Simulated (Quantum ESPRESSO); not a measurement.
Records of electronic-structure calculations.

### SrCl2 (Fm-3m): modes at Γ and the response to a field

Symmetry: Fm-3m, No. 225, cubic system. Conventional cell: a = 6.799 Å, b = 6.799 Å, c = 6.799 Å, α = 90.00°, β = 90.00°, γ = 90.00°. Nearest to Sr lie 8 Cl at 2.94 Å. Nearest to Cl lie 4 Sr at 2.94 Å. Farther neighbours and most contacts between anions are not listed.

| Property | Result |
| --- | --- |
| method | DFT LDA, scalar-relativistic, plane waves, PseudoDojo norm-conserving pseudopotentials |
| program | Quantum ESPRESSO 7.5 |
| settings of one run | cutoff 68 Ry, 6×6×6 k-mesh, fixed occupations, response threshold 1.00e-18, field response on, q point (0, 0, 0) |
| notes | Left out of this account: PBE with PseudoDojo NC, since it is gradient-corrected and no frozen-mode check or second program bears its response out; PBEsol with PseudoDojo NC, since it is gradient-corrected and no frozen-mode check or second program bears its response out. What is said of the levels holds for those shown. These are harmonic frequencies at zero temperature: anharmonic shifts and linewidths and thermal expansion are left out. |
| space group after relaxation | Fm-3m |
| volume per atom | 26.2 Å³ |
| gap on the k-mesh | 5.10 eV |
| highest optical zone-centre mode (no LO-TO term) | 191.6 cm⁻¹ |
| lowest optical zone-centre mode | 155.4 cm⁻¹ |
| highest mode moved by the LO-TO term | 236.1 cm⁻¹ |
| mean high-frequency dielectric constant | 3.13 |
| largest Born charge in size (third of the trace) | 2.49 e |
| mean static dielectric constant | 7.23 |
| imaginary optical modes at the zone centre (no q mesh in this session) | none |

At the LDA level the optical modes of SrCl2 (Fm-3m) at the zone centre (no LO-TO term) run from 155 to 192 cm⁻¹. Along the directions run, the highest mode that the macroscopic field moves lies at 236 cm⁻¹.

Measured cost of this study's runs, whether or not they are used above (LDA, SrCl2, 3 atoms), on shared hosts:

| program | run | k-mesh | cutoff | hardware | runs | wall time |
| --- | --- | --- | --- | --- | --- | --- |
| Quantum ESPRESSO's pw.x | SCF | 4×4×4 | 68 Ry | 4 MPI ranks of Intel Xeon at 2.50GHz (Skylake/Cascade Lake) | 1 | 24 s |
| Quantum ESPRESSO's pw.x | cell relaxation | 6×6×6 | 82 Ry | 4 MPI ranks of Intel Xeon at 2.50GHz (Skylake/Cascade Lake) | 1 | 4.8 min |
| Quantum ESPRESSO's pw.x | SCF | 6×6×6 | 68 Ry | 4 MPI ranks of Intel Xeon at 2.50GHz (Skylake/Cascade Lake) | 1 | 49 s |
| Quantum ESPRESSO's ph.x | phonons by linear response | 6×6×6 | 68 Ry | 4 MPI ranks of Intel Xeon at 2.50GHz (Skylake/Cascade Lake) | 1 | 9.6 min |
| Quantum ESPRESSO's dynmat.x | zone-centre modes, IR and Raman | 6×6×6 | 68 Ry | 1 thread of Intel Xeon at 2.50GHz (Skylake/Cascade Lake) | 2 | 0.96 to 0.99 s each |

Each time is that of one step. Some steps read the files of earlier runs, which need not all be listed here.

[Hosts, paths, dates, database ids (printed as entryN), source tags and the programs' standing remarks are cut or masked in the printed files.]
